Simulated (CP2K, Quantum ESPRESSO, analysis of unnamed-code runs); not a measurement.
## H_i (bond centre, by F) in BaF2 (Fm-3m): how far do the levels depend on the basis and the functional? (CP2K)

Question: at which Fermi levels does H_i (bond centre, by F) in BaF2 (Fm-3m) change its charge, and how much of the answer depends on the basis and the functional? The model is a cell of 96 host atoms with 1 H put in.

Main program and level: CP2K 2026.2; CP2K Gaussian and plane waves DFT, PBEsol, SR-DZVP basis, GTH potentials; charged supercells in a uniform background, point-charge correction with alignment at far sites; the defect is named by its starting site, which the atom put in leaves on relaxing, at some charges or all; energies and band edges count from a defect-free reference that was run again at each level.

## Step 1: Set-up

The cell holds 97 atoms: 32 Ba, 64 F and 1 H. Its edges and angles: a = 12.451 Å, b = 12.451 Å, c = 12.451 Å, α = 90.0°, β = 90.0°, γ = 90.0°. It derives from BaF2 (space group Fm-3m). Nearest the centre at fractional (0.313, 0.312, 0.437): H97 at 0.00 Å, F12 at 1.35 Å, Ba16 at 1.35 Å, F6 at 2.57 Å, F7 at 2.58 Å, F20 at 2.61 Å, F9 at 3.37 Å, Ba85 at 3.38 Å.

The host's dielectric constants go in as inputs: 2.40 for the electrons alone, 8.18 with the ions, from a response run on this crystal (DFPT, PBEsol, Quantum ESPRESSO) at that run's own cell.

The cell's shortest repeat is 12.5 Å.

The lattice is that of the generated start and is not relaxed at this level, so the cell is under some stress. The defect cells started from host positions that belonged to a slightly different cell and were relaxed from there (far atoms can keep part of that offset, which is not corrected); the defect-free reference was therefore run again, with its atoms relaxed in this cell from the symmetric sites after random displacements of about 0.02 Å, and all energies, band edges, site potentials and the largest displacements by state count from it. The distances above are those of the first positions.

## Step 2: Band edges

Levels are counted from the valence top, which comes from the defect-free supercell, zone centre alone; the energy of the host comes from the defect-free supercell at the defects' own k-points, so that the host's part of the sampling error cancels.

The reference run again (same program, basis, grids and k-point as the defect cells; input and log not shown here) gives a total energy of -64457.959 eV, 0.040 eV below the mismatched cell, a highest filled level at 1.666 eV and a lowest empty one at 8.392 eV on its own zero.

The gap at this level is 6.73 eV.

Test of the sampling: at the zone centre alone the host's energy lies under 1 meV an atom above its value on a dense mesh of the primitive cell, both taken in plane waves, close enough for the relaxations.

## Step 3: Relaxing each charge state

Each state starts from the atoms near the defect displaced at random, so that no symmetry of the ideal site is imposed. An odd electron count needs spin polarisation, and the total moment is held fixed to keep the state apart from its neighbours in spin. Charge +1 is shown in full.

defect.inp

```
&GLOBAL
  PROJECT defect
  RUN_TYPE GEO_OPT
  PRINT_LEVEL LOW
&END GLOBAL
&FORCE_EVAL
  METHOD QS
  &DFT
    BASIS_SET_FILE_NAME BASIS_MOLOPT
    POTENTIAL_FILE_NAME GTH_POTENTIALS
    CHARGE 1
    &MGRID
      CUTOFF 500
      REL_CUTOFF 45
      NGRIDS 5
    &END MGRID
    &QS
      METHOD GPW
      EPS_DEFAULT 1.0E-10
      EXTRAPOLATION USE_PREV_P
    &END QS
    &SCF
      SCF_GUESS ATOMIC
      EPS_SCF 1.0E-5
      MAX_SCF 150
      ADDED_MOS 16
      CHOLESKY OFF
      EPS_EIGVAL 1.0E-7
      &DIAGONALIZATION ON
        ALGORITHM STANDARD
      &END DIAGONALIZATION
      &MIXING ON
        METHOD BROYDEN_MIXING
        ALPHA 0.4
        BETA 1.5
        NBUFFER 8
      &END MIXING
      &SMEAR ON
        METHOD FERMI_DIRAC
        ELECTRONIC_TEMPERATURE [K] 116.045
      &END SMEAR
    &END SCF
    &XC
      &XC_FUNCTIONAL
        &GGA_X_PBE_SOL
        &END GGA_X_PBE_SOL
        &GGA_C_PBE_SOL
        &END GGA_C_PBE_SOL
      &END XC_FUNCTIONAL
    &END XC
    &PRINT
      &KPOINTS ON
      &END KPOINTS
      &MULLIKEN ON
        &EACH
          QS_SCF 0
          GEO_OPT 0
          CELL_OPT 0
          MD 0
        &END EACH
        ADD_LAST NUMERIC
      &END MULLIKEN
      &MO ON
        ENERGIES T
        OCCUPATION_NUMBERS T
        &EACH
          QS_SCF 0
          GEO_OPT 0
          CELL_OPT 0
          MD 0
        &END EACH
        ADD_LAST NUMERIC
      &END MO
      &E_DENSITY_CUBE ON
        STRIDE 2 2 2
        &EACH
          QS_SCF 0
          GEO_OPT 0
          CELL_OPT 0
          MD 0
        &END EACH
        ADD_LAST NUMERIC
      &END E_DENSITY_CUBE
      &V_HARTREE_CUBE ON
        STRIDE 2 2 2
        &EACH
          QS_SCF 0
          GEO_OPT 0
          CELL_OPT 0
          MD 0
        &END EACH
        ADD_LAST NUMERIC
      &END V_HARTREE_CUBE
    &END PRINT
  &END DFT
  &SUBSYS
    &CELL
      A 12.4514616000 0.0000000000 0.0000000000
      B 0.0000000000 12.4514616000 0.0000000000
      C 0.0000000000 0.0000000000 12.4514616000
      PERIODIC XYZ
    &END CELL
    &COORD
      Ba  0.0034406604 0.0122537854 0.0118000875
      Ba  0.0036496604 3.1201127854 3.1317760875
      Ba  3.1266796604 0.0176627854 3.1020160875
      Ba  3.1045896604 3.1184937854 0.0220730875
      F   1.5339186604 1.5919357854 1.5879300875
      F   1.5845851339 4.6302584787 4.7020185103
      F   4.6743074878 1.6034476027 4.6549762164
      F   4.7249596999 4.6671854777 1.4897204795
      F   1.5576836694 1.5055610890 4.7101836136
      F   1.5595596604 4.6763957854 1.5605090875
      F   4.7004106604 1.5933997854 1.5867370875
      F   4.6954500163 4.6980356811 4.6338754134
      Ba  0.0148086604 0.0202297854 6.2286260875
      Ba  0.0133366604 3.1159957854 9.3320010875
      Ba  3.1105316604 0.0094357854 9.3427660875
      Ba  3.1106858778 3.1529874168 6.2059230369
      F   1.5872461426 1.5848819917 7.7935446712
[... 2 atom lines left out ...]
      F   4.6592068776 4.7005646621 7.8510209493
[... 1 atom line left out ...]
      F   1.5189595122 4.6764722811 7.7921257927
      F   4.6594747781 1.5880915813 7.8245905288
      F   4.6401216604 4.6420497854 10.9111500875
[... 2 atom lines left out ...]
      Ba  3.1260326518 6.1645435580 3.1184627971
[... 3 atom lines left out ...]
      F   4.6077944816 7.7786639229 4.6115230370
[... 1 atom line left out ...]
      F   1.5626036604 7.7846517854 4.6571980875
[... 1 atom line left out ...]
      F   4.7039016604 7.7501207854 1.5861830875
      F   4.6830136604 10.8831907854 4.6548540875
      Ba  0.0204856604 6.2166877854 6.2193710875
[... 1 atom line left out ...]
      Ba  3.1088026604 6.2280147854 9.3353560875
      Ba  3.1059406604 9.3461047854 6.2015230875
      F   1.5930546604 7.7531707854 7.7430070875
[... 2 atom lines left out ...]
      F   4.6414256604 10.9214947854 7.7391170875
[... 2 atom lines left out ...]
      F   4.6406706604 7.8124907854 7.7405830875
[... 2 atom lines left out ...]
      Ba  6.2180308909 3.1710565093 3.1396307835
[... 3 atom lines left out ...]
      F   7.7662989212 4.7234476056 4.6965595411
[... 2 atom lines left out ...]
      F   7.8101666604 1.5945737854 4.6365760875
      F   7.7548066604 4.6456187854 1.5861100875
[... 1 atom line left out ...]
      F   10.9193026604 4.6410787854 4.6967150875
      Ba  6.2303996604 0.0105467854 6.2184220875
      Ba  6.2045376604 3.1107507854 9.3575940875
[... 1 atom line left out ...]
      Ba  9.3305146604 3.1116027854 6.2500480875
      F   7.7499256604 1.5322017854 7.8050340875
[... 4 atom lines left out ...]
      F   7.7463986604 4.6392517854 7.8049340875
[... 10 atom lines left out ...]
      F   7.8111466604 7.8119557854 4.6950410875
[... 3 atom lines left out ...]
      Ba  6.2451772827 6.1962039993 6.2038837277
[... 3 atom lines left out ...]
      F   7.7494926604 7.7499977854 7.7405720875
[... 7 atom lines left out ...]
      H   3.9231257366 3.9165191966 5.4741879952
    &END COORD
    &KIND Ba
      BASIS_SET DZVP-MOLOPT-SR-GTH-q10
      POTENTIAL GTH-PBE-q10
    &END KIND
    &KIND F
      BASIS_SET DZVP-MOLOPT-SR-GTH-q7
      POTENTIAL GTH-PBE-q7
    &END KIND
    &KIND H
      BASIS_SET DZVP-MOLOPT-SR-GTH-q1
      POTENTIAL GTH-PBE-q1
    &END KIND
    &PRINT
      &ATOMIC_COORDINATES ON
      &END ATOMIC_COORDINATES
      &CELL ON
      &END CELL
    &END PRINT
  &END SUBSYS
  &PRINT
    &FORCES ON
    &END FORCES
  &END PRINT
&END FORCE_EVAL
&MOTION
  &GEO_OPT
    OPTIMIZER BFGS
    MAX_ITER 80
    MAX_FORCE [eV*angstrom^-1] 0.04
    RMS_FORCE [eV*angstrom^-1] 0.04
    MAX_DR 5.0E-2
    RMS_DR 3.0E-2
  &END GEO_OPT
  &PRINT
    &TRAJECTORY ON
    &END TRAJECTORY
    &CELL ON
    &END CELL
    &FORCES ON
    &END FORCES
    &RESTART OFF
    &END RESTART
    &RESTART_HISTORY OFF
    &END RESTART_HISTORY
  &END PRINT
&END MOTION
```

Started as:

```sh
$ OMP_NUM_THREADS=1 cp2k.psmp -i defect.inp -o defect.out
```

Numbers of over 12 decimals in the logs are rounded to 6 here.

The program printed:

```text
CP2K| version string:                                       CP2K version 2026.2
 CP2K| Input file name                                                defect.inp

[...]
GLOBAL| Basis set file name                                        BASIS_MOLOPT
 GLOBAL| Potential file name                                      GTH_POTENTIALS
[...]
GLOBAL| Project name                                                     defect
 GLOBAL| Run type                                                        GEO_OPT
[...]
GLOBAL| Total number of message passing processes                             1
 GLOBAL| Number of threads for this process                                    1
[...]
CELL| Volume [angstrom^3]:                                          1930.460860
 CELL| Vector a [angstrom]:      12.451     0.000     0.000   |a| =    12.451462
 CELL| Vector b [angstrom]:       0.000    12.451     0.000   |b| =    12.451462
 CELL| Vector c [angstrom]:       0.000     0.000    12.451   |c| =    12.451462
 CELL| Angle (b,c), alpha [degree]:                                    90.000000
 CELL| Angle (a,c), beta  [degree]:                                    90.000000
 CELL| Angle (a,b), gamma [degree]:                                    90.000000
 CELL| Numerically orthorhombic:                                             YES
 CELL| Periodicity                                                           XYZ

[...]
TOTAL NUMBERS AND MAXIMUM NUMBERS

  Total number of            - Atomic kinds:                                   3
                             - Atoms:                                         97
                             - Shell sets:                                    97
                             - Shells:                                       515
                             - Primitive Cartesian functions:                517
                             - Cartesian basis functions:                   1381
                             - Spherical basis functions:                   1285

  Maximum angular momentum of- Orbital basis functions:                        2
                             - Local part of the GTH pseudopotential:          2
                             - Non-local part of the GTH pseudopotential:      3

 MODULE QUICKSTEP: ATOMIC COORDINATES IN ANGSTROM

   Atom Kind Element         X             Y             Z       Z(eff)     Mass
[... as in the input ...]

 SCF PARAMETERS         Density guess:                                    ATOMIC
                        --------------------------------------------------------
                        max_scf:                                             150
                        max_scf_history:                                       0
                        max_diis:                                              4
                        --------------------------------------------------------
                        eps_scf:                                        1.00E-05
                        eps_scf_history:                                0.00E+00
                        eps_diis:                                       1.00E-01
                        eps_eigval:                                     1.00E-07
                        --------------------------------------------------------
                        level_shift [a.u.]:                             0.000000
                        added MOs                                        16    0
                        --------------------------------------------------------
                        Mixing method:                            BROYDEN_MIXING
                                                charge density mixing in g-space
                        --------------------------------------------------------
                        Smear method:                                FERMI_DIRAC
                        Electronic temperature [K]:                        116.0
                        Electronic temperature [a.u.]:                  3.67E-04
                        Accuracy threshold:                             1.00E-10
                        --------------------------------------------------------
                        No outer SCF

 BFGS| Use rational function optimization for step estimation:                NO
 BFGS| Use model Hessian for initial guess:                                  YES
 BFGS| Restart Hessian:                                                       NO
 BFGS| Trust radius:                                                       0.472

[...]
***                     STARTING GEOMETRY OPTIMIZATION                      ***
 ***                                   BFGS                                  ***
[...]
Extrapolation method: initial_guess

 Number of electrons:                                                        768
 Number of occupied orbitals:                                                384
 Number of molecular orbitals:                                               400

 Number of orbital functions:                                               1285
 Number of independent orbital functions:                                   1285

 SCF WAVEFUNCTION OPTIMIZATION

  Step     Update method    Convergence         Total energy    Change
[...]
OPT| Maximum step size is converged                                         YES
 OPT|
 OPT| RMS step size                                                 0.0011548478
 OPT| Convergence limit for RMS step size                           0.0300000000
 OPT| RMS step size is converged                                             YES
 OPT|
 OPT| Maximum gradient                                              0.0007764434
 OPT| Convergence limit for maximum gradient                        0.0007778762
 OPT| Maximum gradient is converged                                          YES
 OPT|
 OPT| RMS gradient                                                  0.0001066133
 OPT| Convergence limit for RMS gradient                            0.0007778762
 OPT| RMS gradient is converged                                              YES
 OPT| **************************************************************************

[...]
***                    GEOMETRY OPTIMIZATION COMPLETED                      ***
[...]
write_final_structure: Optimization converged, writing XYZ file gladly:
  defect-FINAL-1_43.xyz

 write_final_structure: Optimization converged, writing CIF file gladly:
  defect-FINAL-1_43.cif

 write_final_structure: Done!

                    Reevaluating energy at the minimum

 Extrapolation method: previous_p

 Number of electrons:                                                        768
 Number of occupied orbitals:                                                384
 Number of molecular orbitals:                                               400

 Number of orbital functions:                                               1285
 Number of independent orbital functions:                                   1285

 SCF WAVEFUNCTION OPTIMIZATION

  Step     Update method    Convergence         Total energy    Change
  ------------------------------------------------------------------------------
     1 Broy./Diag. 0.40E+00     0.00001585     -2369.5307008899 -2.37E+03
     2 Broy./Diag. 0.40E+00     0.00000225     -2369.5306755268  2.54E-05

  *** SCF run converged in     2 steps ***

  Electronic density on regular grids:       -767.9999999514        0.0000000486
  Core density on regular grids:              768.9999999490       -0.0000000510
  Total charge density on r-space grids:        0.9999999976
  Total charge density g-space grids:           0.9999999976

  Overlap energy of the core charge distribution:               1.42e-12
  Self energy of the core charge distribution:              -5789.079008
  Core Hamiltonian energy:                                   1483.233132
  Hartree energy:                                            2351.451047
  Exchange-correlation energy:                               -415.135846
  Electronic entropic energy:                                  -0.000000
  Fermi energy:                                                 0.295526

  Total energy:                                             -2369.530676
  Total energy (extrapolated to T->0):                      -2369.530676

 MO| EIGENVALUES AND OCCUPATION NUMBERS
 MO|
 MO|  Index      Eigenvalue [a.u.]        Eigenvalue [eV]             Occupation
 [... lower levels ...]
 MO|    375               0.062770               1.708060               2.000000
 MO|    376               0.063152               1.718454               2.000000
 MO|    377               0.063249               1.721102               2.000000
 MO|    378               0.063372               1.724436               2.000000
 MO|    379               0.063463               1.726923               2.000000
 MO|    380               0.063614               1.731036               2.000000
 MO|    381               0.063725               1.734055               2.000000
 MO|    382               0.063887               1.738461               2.000000
 MO|    383               0.064170               1.746144               2.000000
 MO|    384               0.064445               1.753649               2.000000
[...]
MO|    396               0.354391               9.643476               0.000000
 MO|    397               0.357299               9.722590               0.000000
 MO|    398               0.357518               9.728568               0.000000
 MO|    399               0.358410               9.752825               0.000000
 MO|    400               0.359466               9.781575               0.000000
 MO| Sum:                                                             768.000000
 MO| E(Fermi):            0.295526 a.u.          8.041664 eV
 MO| Band gap:            0.242543 a.u.          6.599931 eV

 The electron density is written in Cube    file format to the file:

 defect-ELECTRON_DENSITY-1_43.cube

 !-----------------------------------------------------------------------------!
                     Mulliken Population Analysis

 #  Atom  Element  Kind  Atomic population                           Net charge
       1     Ba       1          8.552462                              1.447538
       2     Ba       1          8.543231                              1.456769
       3     Ba       1          8.553269                              1.446731
       4     Ba       1          8.552034                              1.447966
       5     F        2          7.718523                             -0.718523
       6     F        2          7.503315                             -0.503315
       7     F        2          7.718566                             -0.718566
       8     F        2          7.718454                             -0.718454
       9     F        2          7.718283                             -0.718283
      10     F        2          7.718505                             -0.718505
[...]
93     F        2          7.717271                             -0.717271
      94     F        2          7.717745                             -0.717745
      95     F        2          7.716282                             -0.716282
      96     F        2          7.718300                             -0.718300
      97     H        3          0.830311                              0.169689
 # Total charge                            768.000000                  1.000000

 !-----------------------------------------------------------------------------!

 ENERGY| Total FORCE_EVAL ( QS ) energy [hartree]          -2369.530676
```

The job ended after 2.5 h (1 thread of Arm Neoverse V1, shared host; peak memory 4 GiB).

The trajectory file begins after the first move, so step 0 below is not the start; the moves count from the displaced start. The last entry is the final structure solved once more.

[end of part 1 of 2]

[Logs are printed without paths, hosts, clocks, repeated set-up lines and the standing remarks that a program may print on its own settings, such as how far it seeks lower states.]

[Hosts, paths, dates, database ids (printed as entryN), source tags and the programs' standing remarks are cut or masked in the printed files.]

[For some hosts the program warned that the k-mesh of the response run may be too coarse for force constants and the static dielectric constant; such warnings are not shown here.]

[Charge tables in the logs are Mulliken or Hirshfeld populations, whose sizes and signs can differ; where basis functions stand at a vacancy, SIESTA counts their charge against the missing atom's valence.]

[In relaxation paths of CP2K, step 0 can be the structure after the first move, since the trajectory file begins there, and the last row can be the final structure solved once more.]

[This study's Quantum ESPRESSO runs used version 7.5.]
